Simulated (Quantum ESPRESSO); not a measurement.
# Angle-resolved view of trilayer T-MgBr2, part 4 of 5

Wanted: the bands by layer, the work function or ionisation potential, and valence spectra of trilayer T-MgBr2.

Quantum ESPRESSO 7.5; DFT, PBEsol, plane waves, ultrasoft GBRV pseudopotentials, scalar-relativistic (the session's first sound run).

So far, gap on the k-mesh (eV): step 2 (relaxing the atoms) 4.55; step 3 (self-consistent run) 4.54.

## Step 6: With spin–orbit coupling: self-consistent run

This step: DFT, PBEsol, plane waves, norm-conserving PseudoDojo pseudopotentials, with spin-orbit coupling (Quantum ESPRESSO 7.5).

Spin–orbit coupling splits and shifts levels of heavy atoms, so the bands are solved again with spinors.

scf.in

```
&control
  calculation = 'scf'
  prefix = 'pes'
  outdir = './tmp'
  pseudo_dir = './pp'
  tprnfor = .true.
/
&system
  ibrav = 0
  nat = 9
  ntyp = 2
  ecutwfc = 84.0
  ecutrho = 336.0
  occupations = 'smearing'
  nbnd = 100
  smearing = 'fd'
  degauss = 0.00147
  noncolin = .true.
  lspinorb = .true.
/
&electrons
  conv_thr = 5.4e-08
  mixing_beta = 0.3
  electron_maxstep = 120
  mixing_mode = 'local-TF'
/
ATOMIC_SPECIES
Br 79.9040 Br.upf
Mg 24.3050 Mg.upf
CELL_PARAMETERS angstrom
 3.810000230 0.000000000 0.000000000
 -1.905000110 3.299555450 0.000000000
 0.000000000 0.000000000 30.650000220
ATOMIC_POSITIONS crystal
Br 0.333333330 0.666666670 0.753130110
Mg 0.000000000 0.000000000 0.704104920
Br 0.666666670 0.333333330 0.655192750
Br 0.333333330 0.666666670 0.548940730
Mg 0.000000000 0.000000000 0.500000000
Br 0.666666670 0.333333330 0.451059270
Br 0.333333330 0.666666670 0.344807250
Mg 0.000000000 0.000000000 0.295895080
Br 0.666666670 0.333333330 0.246869890
K_POINTS automatic
12 12 1 0 0 0
```

Launch:

```console
$ OMP_NUM_THREADS=1 mpirun -n 4 pw.x -nk 4 -in scf.in > scf.out
```

The program printed:

```text
[banner, memory and clock lines left out]
Program PWSCF v.7.5 starts

          URL

     Message from routine setup:
     using ibrav=0 with symmetry is DISCOURAGED, use correct ibrav instead

     G-vector sticks info

     bravais-lattice index     =            0
     lattice parameter (alat)  =       7.1999  a.u.
     unit-cell volume          =    2600.2046 (a.u.)^3
     number of atoms/cell      =            9
     number of atomic types    =            2
     number of electrons       =        72.00
     number of Kohn-Sham states=          100
     kinetic-energy cutoff     =      84.0000  Ry
     charge density cutoff     =     336.0000  Ry
     scf convergence threshold =      5.4E-08
     mixing beta               =       0.3000
     number of iterations used =            8  local-TF  mixing
     Exchange-correlation= PBESOL
                           (   1   4  10   8   0   0   0)
     Non magnetic calculation with spin-orbit

     celldm(1)=   7.199857  celldm(2)=   0.000000  celldm(3)=   0.000000
     celldm(4)=   0.000000  celldm(5)=   0.000000  celldm(6)=   0.000000

     crystal axes: (cart. coord. in units of alat)
               a(1) = (   1.000000   0.000000   0.000000 )
               a(2) = (  -0.500000   0.866025   0.000000 )
               a(3) = (   0.000000   0.000000   8.044619 )

     reciprocal axes: (cart. coord. in units 2 pi/alat)
               b(1) = (  1.000000  0.577351 -0.000000 )
               b(2) = (  0.000000  1.154701  0.000000 )
               b(3) = (  0.000000 -0.000000  0.124307 )

     PseudoPot. # 1 for Br read from file:
     ./pp/Br.upf
     Pseudo is Norm-conserving + core correction, Zval =  7.0
     Generated using ONCVPSP code by D. R. Hamann
     Using radial grid of 1110 points, 10 beta functions with:
                l(1) =   0
                l(2) =   0
                l(3) =   1
                l(4) =   1
                l(5) =   1
                l(6) =   1
                l(7) =   2
                l(8) =   2
                l(9) =   2
               l(10) =   2

     PseudoPot. # 2 for Mg read from file:
     ./pp/Mg.upf
     Pseudo is Norm-conserving, Zval = 10.0
     Generated using ONCVPSP code by D. R. Hamann
     Using radial grid of 1510 points,  6 beta functions with:
                l(1) =   0
                l(2) =   0
                l(3) =   1
                l(4) =   1
                l(5) =   1
                l(6) =   1

     atomic species   valence    mass     pseudopotential
     Br                7.00    79.90400     Br( 1.00)
     Mg               10.00    24.30500     Mg( 1.00)

     12 Sym. Ops., with inversion, found

   Cartesian axes

     site n.     atom                  positions (alat units)
         1        Br     tau(   1) = (  -0.0000000   0.5773500   6.0586448  )
         2        Mg     tau(   2) = (   0.0000000   0.0000000   5.6642558  )
         3        Br     tau(   3) = (   0.5000000   0.2886750   5.2707760  )
         4        Br     tau(   4) = (  -0.0000000   0.5773500   4.4160190  )
         5        Mg     tau(   5) = (   0.0000000   0.0000000   4.0223095  )
         6        Br     tau(   6) = (   0.5000000   0.2886750   3.6286000  )
         7        Br     tau(   7) = (  -0.0000000   0.5773500   2.7738430  )
         8        Mg     tau(   8) = (   0.0000000   0.0000000   2.3803632  )
         9        Br     tau(   9) = (   0.5000000   0.2886750   1.9859742  )

     number of k points=    19  Fermi-Dirac smearing, width (Ry)=  0.0015
                       cart. coord. in units 2pi/alat
        k(    1) = (   0.0000000   0.0000000   0.0000000), wk =   0.0069444
        k(    2) = (   0.0000000   0.0962251   0.0000000), wk =   0.0416667
        k(    3) = (   0.0000000   0.1924502   0.0000000), wk =   0.0416667
        k(    4) = (   0.0000000   0.2886753   0.0000000), wk =   0.0416667
        k(    5) = (   0.0000000   0.3849004   0.0000000), wk =   0.0416667
        k(    6) = (   0.0000000   0.4811254   0.0000000), wk =   0.0416667
        k(    7) = (   0.0000000  -0.5773505   0.0000000), wk =   0.0208333
        k(    8) = (   0.0833333   0.1443376   0.0000000), wk =   0.0416667
        k(    9) = (   0.0833333   0.2405627   0.0000000), wk =   0.0833333
        k(   10) = (   0.0833333   0.3367878   0.0000000), wk =   0.0833333
        k(   11) = (   0.0833333   0.4330129   0.0000000), wk =   0.0833333
        k(   12) = (   0.0833333   0.5292380   0.0000000), wk =   0.0833333
        k(   13) = (   0.1666667   0.2886753   0.0000000), wk =   0.0416667
        k(   14) = (   0.1666667   0.3849004   0.0000000), wk =   0.0833333
        k(   15) = (   0.1666667   0.4811254   0.0000000), wk =   0.0833333
        k(   16) = (   0.1666667   0.5773505   0.0000000), wk =   0.0416667
        k(   17) = (   0.2500000   0.4330129   0.0000000), wk =   0.0416667
        k(   18) = (   0.2500000   0.5292380   0.0000000), wk =   0.0833333
        k(   19) = (   0.3333333   0.5773505   0.0000000), wk =   0.0138889

     Dense  grid:   269977 G-vectors     FFT dimensions: (  45,  45, 360)

     Initial potential from superposition of free atoms

     starting charge      71.9975, renormalised to      72.0000

     negative rho (up, down):  3.037E-05 0.000E+00
     Starting wfcs are   78 randomized atomic wfcs +   22 random wfcs

     per-process dynamical memory:  1046.1 Mb

     Self-consistent Calculation

     iteration #  1     ecut=    84.00 Ry     beta= 0.30
     Davidson diagonalization with overlap
     ethr =  1.00E-02,  avg # of iterations =  5.7

     Threshold (ethr) on eigenvalues was too large:
     Diagonalizing with lowered threshold

     Davidson diagonalization with overlap
     ethr =  1.95E-04,  avg # of iterations =  8.9

     negative rho (up, down):  2.798E-08 0.000E+00

     total energy              =    -545.44497239 Ry
     estimated scf accuracy    <       0.13760020 Ry

     iteration #  2     ecut=    84.00 Ry     beta= 0.30
     Davidson diagonalization with overlap
     ethr =  1.91E-04,  avg # of iterations =  1.1

     negative rho (up, down):  7.421E-06 0.000E+00

     total energy              =    -545.40926423 Ry
     estimated scf accuracy    <       0.08698767 Ry

     iteration #  3     ecut=    84.00 Ry     beta= 0.30
     Davidson diagonalization with overlap
     ethr =  1.21E-04,  avg # of iterations =  3.9

     total energy              =    -545.41855282 Ry
     estimated scf accuracy    <       0.00474556 Ry

     iteration #  4     ecut=    84.00 Ry     beta= 0.30
     Davidson diagonalization with overlap
     c_bands:  1 eigenvalues not converged
[...]
iteration #  8     ecut=    84.00 Ry     beta= 0.30
     Davidson diagonalization with overlap
     c_bands:  2 eigenvalues not converged
     ethr =  8.91E-09,  avg # of iterations =  6.5

     total energy              =    -545.41842964 Ry
     estimated scf accuracy    <       0.00000425 Ry

     iteration #  9     ecut=    84.00 Ry     beta= 0.30
     Davidson diagonalization with overlap
     ethr =  5.90E-09,  avg # of iterations =  1.4

     negative rho (up, down):  2.026E-04 0.000E+00

     total energy              =    -545.41843153 Ry
     estimated scf accuracy    <       0.00000260 Ry

     iteration # 10     ecut=    84.00 Ry     beta= 0.30
     Davidson diagonalization with overlap
     ethr =  3.61E-09,  avg # of iterations =  2.0

     negative rho (up, down):  2.105E-04 0.000E+00

     total energy              =    -545.41843181 Ry
     estimated scf accuracy    <       0.00000084 Ry

     iteration # 11     ecut=    84.00 Ry     beta= 0.30
     Davidson diagonalization with overlap
     ethr =  1.16E-09,  avg # of iterations =  1.1

     negative rho (up, down):  2.970E-05 0.000E+00

     total energy              =    -545.41843044 Ry
     estimated scf accuracy    <       0.00000053 Ry

     iteration # 12     ecut=    84.00 Ry     beta= 0.30
     Davidson diagonalization with overlap
     ethr =  7.41E-10,  avg # of iterations =  4.4

     total energy              =    -545.41843024 Ry
     estimated scf accuracy    <       0.00000029 Ry

     iteration # 13     ecut=    84.00 Ry     beta= 0.30
     Davidson diagonalization with overlap
     ethr =  4.07E-10,  avg # of iterations =  1.6

     total energy              =    -545.41843019 Ry
     estimated scf accuracy    <       0.00000016 Ry

     iteration # 14     ecut=    84.00 Ry     beta= 0.30
     Davidson diagonalization with overlap
     ethr =  2.21E-10,  avg # of iterations =  1.2

     total energy              =    -545.41843032 Ry
     estimated scf accuracy    <       0.00000009 Ry

     iteration # 15     ecut=    84.00 Ry     beta= 0.30
     Davidson diagonalization with overlap
     ethr =  1.20E-10,  avg # of iterations =  3.2

     End of self-consistent calculation

          k = 0.0000 0.0000 0.0000 ( 33841 PWs)   bands (ev):

   -75.0664 -75.0664 -75.0601 -75.0601 -75.0601 -75.0601 -42.2008 -42.2008
   -42.1941 -42.1941 -42.1941 -42.1941 -41.9138 -41.9138 -41.9120 -41.9120
   -41.9068 -41.9068 -41.9068 -41.9068 -41.9055 -41.9055 -41.9055 -41.9055
   -14.9971 -14.9971 -14.9418 -14.9418 -14.8940 -14.8940 -14.4606 -14.4606
   -14.3913 -14.3913 -14.3404 -14.3404  -4.5288  -4.5288  -4.2655  -4.2655
    -3.9678  -3.9678  -2.3000  -2.3000  -1.8823  -1.8823  -1.7985  -1.7985
    -1.7607  -1.7607  -1.7307  -1.7307  -1.6169  -1.6169  -1.4552  -1.4552
    -1.4172  -1.4172  -1.4125  -1.4125  -1.3891  -1.3891  -1.3041  -1.3041
    -1.1095  -1.1095  -1.0776  -1.0776  -1.0697  -1.0697  -1.0463  -1.0463
     3.3207   3.3207   3.6923   3.6923   4.1649   4.1649   4.7193   4.7193
     4.7376   4.7376   4.7510   4.7510   5.8321   5.8321   6.0207   6.0208
     6.8794   6.8794   7.6002   7.6002   7.6142   7.6142   7.6702   7.6702
     7.6860   7.6860   7.7257   7.7257

          k = 0.0000 0.0962 0.0000 ( 33905 PWs)   bands (ev):

   -75.0664 -75.0664 -75.0601 -75.0601 -75.0601 -75.0601 -42.2009 -42.2009
   -42.1942 -42.1942 -42.1942 -42.1942 -41.9138 -41.9138 -41.9121 -41.9121
   -41.9068 -41.9068 -41.9068 -41.9068 -41.9056 -41.9056 -41.9056 -41.9056
   -14.9621 -14.9621 -14.9077 -14.9077 -14.8609 -14.8609 -14.4401 -14.4401
[...]
7.7339   7.7339   7.8200   7.8202

          k = 0.0000 0.1925 0.0000 ( 33906 PWs)   bands (ev):

[...]
7.6258   7.6259   7.8717   7.8720

          k = 0.0000 0.2887 0.0000 ( 33864 PWs)   bands (ev):

[...]
7.6679   7.6679   7.7296   7.7296

          k = 0.0000 0.3849 0.0000 ( 33866 PWs)   bands (ev):

[...]
7.8591   7.8591   8.1639   8.1641

          k = 0.0000 0.4811 0.0000 ( 33744 PWs)   bands (ev):

[...]
8.1086   8.1086   8.2070   8.2070

          k = 0.0000-0.5774 0.0000 ( 33720 PWs)   bands (ev):

[...]
8.1063   8.1063   8.3356   8.3356

          k = 0.0833 0.1443 0.0000 ( 33901 PWs)   bands (ev):

[...]
7.4661   7.4662   7.9198   7.9200

          k = 0.0833 0.2406 0.0000 ( 33877 PWs)   bands (ev):

[...]
7.4422   7.4422   7.6092   7.6092

          k = 0.0833 0.3368 0.0000 ( 33849 PWs)   bands (ev):

[...]
7.7002   7.7002   7.7770   7.7771

          k = 0.0833 0.4330 0.0000 ( 33769 PWs)   bands (ev):

[...]
7.9412   7.9412   8.1123   8.1124

          k = 0.0833 0.5292 0.0000 ( 33711 PWs)   bands (ev):

[...]
7.9855   7.9857   8.1900   8.1901

          k = 0.1667 0.2887 0.0000 ( 33849 PWs)   bands (ev):

[...]
7.2464   7.2464   7.5827   7.5827

          k = 0.1667 0.3849 0.0000 ( 33788 PWs)   bands (ev):

[...]
7.8389   7.8389   7.9004   7.9006

          k = 0.1667 0.4811 0.0000 ( 33721 PWs)   bands (ev):

[...]
7.8608   7.8608   7.9989   7.9989

          k = 0.1667 0.5774 0.0000 ( 33772 PWs)   bands (ev):

[...]
7.7491   7.7491   7.9258   7.9258

          k = 0.2500 0.4330 0.0000 ( 33739 PWs)   bands (ev):

[...]
8.0659   8.0660   8.2389   8.2392

          k = 0.2500 0.5292 0.0000 ( 33756 PWs)   bands (ev):

[...]
8.3473   8.3474   8.4126   8.4128

          k = 0.3333 0.5774 0.0000 ( 33732 PWs)   bands (ev):

[...]
-14.1668 -14.1668 -14.1666 -14.1666  -4.3313  -4.3313  -4.2593  -4.2593
    -4.1987  -4.1987  -3.9587  -3.9587  -3.8312  -3.8312  -3.7709  -3.7709
    -3.7101  -3.7101  -3.6345  -3.6345  -3.4963  -3.4963  -3.1697  -3.1697
    -3.0521  -3.0521  -2.9573  -2.9573  -2.1618  -2.1618  -2.0939  -2.0939
    -1.9453  -1.9453  -1.8595  -1.8595  -1.7525  -1.7525  -1.6514  -1.6514
     4.8313   4.8313   5.1435   5.1435   5.4613   5.4613   6.3976   6.3976
     6.4213   6.4213   6.8104   6.8104   6.8498   6.8498   7.3006   7.3006
     7.3710   7.3710   7.8727   7.8727   8.0171   8.0171   8.5408   8.5408
     8.6554   8.6554   8.6705   8.6705

     the Fermi energy is     0.9827 ev

!    total energy              =    -545.41843034 Ry
     estimated scf accuracy    <       0.00000004 Ry
     smearing contrib. (-TS)   =       0.00000000 Ry
     internal energy E=F+TS    =    -545.41843034 Ry

     The total energy is F=E-TS. E is the sum of the following terms:
     one-electron contribution =   -2666.27689055 Ry
     hartree contribution      =    1331.55275304 Ry
     xc contribution           =    -108.83799866 Ry
     ewald contribution        =     898.14370583 Ry

     convergence has been achieved in  15 iterations

     Forces acting on atoms (cartesian axes, Ry/au):

     atom    1 type  1   force =     0.00000000    0.00000000    0.00132148
     atom    2 type  2   force =     0.00000000   -0.00000000    0.00082125
     atom    3 type  1   force =     0.00000000    0.00000000   -0.00034994
     atom    4 type  1   force =     0.00000000    0.00000000    0.00025107
     atom    5 type  2   force =     0.00000000    0.00000000    0.00000000
     atom    6 type  1   force =     0.00000000    0.00000000   -0.00025107
     atom    7 type  1   force =     0.00000000   -0.00000000    0.00034994
     atom    8 type  2   force =     0.00000000    0.00000000   -0.00082125
     atom    9 type  1   force =     0.00000000    0.00000000   -0.00132148

     Total force =     0.002283     Total SCF correction =     0.000362
     SCF correction compared to forces is large: reduce conv_thr to get better values

     XML data file, charge density, pseudopotentials, collected wavefunctions

                                        0.00s GPU  (     428 calls)
```

It took 20 min on 4 MPI ranks of Arm Neoverse V2, shared host; 81 min of CPU time.

Numbers from this step:

```
free energy       : -7420.7958 eV
Fermi energy      : 0.9827 eV
gap on the k-mesh : 4.367 eV
```

## Step 7: With spin–orbit coupling: planar potential

pp.x writes the bare plus Hartree potential and average.x takes its planar mean, whose flat part in the vacuum is the vacuum level.

pp.in

```
&inputpp
  prefix = 'pes'
  outdir = './tmp'
  filplot = 'v.dat'
  plot_num = 11
/
```

average.in

```
1
v.dat
1.0
400
3
3.779
```

Launch:

```console
$ OMP_NUM_THREADS=1 pp.x -in pp.in > pp.out
$ OMP_NUM_THREADS=1 average.x < average.in > average.out
```

The program printed:

```text
[banner, memory and clock lines left out]
Program POST-PROC v.7.5 starts

          URL

     ./tmp/pes.save/

     IMPORTANT: XC functional enforced from input :
     Exchange-correlation= PBESOL
                           (   1   4  10   8   0   0   0)
     Any further DFT definition will be discarded
     Please, verify this is what you really want

     G-vector sticks info

     Calling punch_plot, plot_num =  11
     Writing data to file  v.dat
     Message from routine chdens:
     namelist plot not found or invalid, exiting
```

The job ended after 2.1 s (1 MPI rank).

Numbers from this step:

```
ionisation potential, upper face                                    : 7.146 eV
upper vacuum level less the lowest empty level (Kohn–Sham affinity) : 2.779 eV
ionisation potential, lower face                                    : 7.146 eV
```

The planar mean, electrostatic potential oscillates, so the rows of the table below give means over windows of 1 Å about each position, cut where the curve ends. Its maxima inside the range that stand out by 2 % of the span (Å: eV): 8.4: -0.810, 9.7: -0.846, 12.2: 6.70, 14.6: -0.859, 16.0: -0.859, 18.5: 6.70, 20.9: -0.846, 22.2: -0.810. Its minima: 7.6: -9.08, 9.0: -5.69, 10.6: -9.07, 13.9: -9.09, 15.3: -5.72, 16.8: -9.09, 20.1: -9.07, 21.6: -5.69, 23.1: -9.08.

From the valence-band maximum. Planar mean, electrostatic potential against z; means over each step:

z (Å), planar mean, electrostatic potential (eV) and a bar from the least value:
```
        0       7.15 ##############################
        1       7.15 ##############################
        2       7.15 ##############################
        3       7.15 ##############################
        4       7.15 ##############################
        5       7.13 ##############################
        6       6.70 #############################
        7      -0.65 #############
        8      -4.75 ####
        9      -3.70 ######
       10      -3.77 ######
       11      -2.59 #########
       12       6.29 ############################
       13       2.74 ####################
       14      -6.35 
       15      -3.14 #######
       16      -2.57 #########
       17      -5.52 ##
       18       5.51 ##########################
       19       5.00 #########################
       20      -6.15 #
       21      -2.53 #########
       22      -2.82 ########
       23      -6.51 
       24       3.72 ######################
       25       7.00 ##############################
       26       7.14 ##############################
       27       7.15 ##############################
       28       7.15 ##############################
       29       7.15 ##############################
       30       7.15 ##############################
```

(Part 4 of 5 ends here.)

[Logs are printed without paths, hosts, clocks, repeated set-up lines and the standing remarks that a program may print on its own settings, such as how far it seeks lower states.]

[Hosts, paths, dates, database ids (printed as entryN), source tags and the programs' standing remarks are cut or masked in the printed files.]

[Maps of the electrostatic potential energy from the unnamed code leave out the sawtooth potential of an applied field or a dipole correction, so their vacuum need not be flat; work functions include it.]
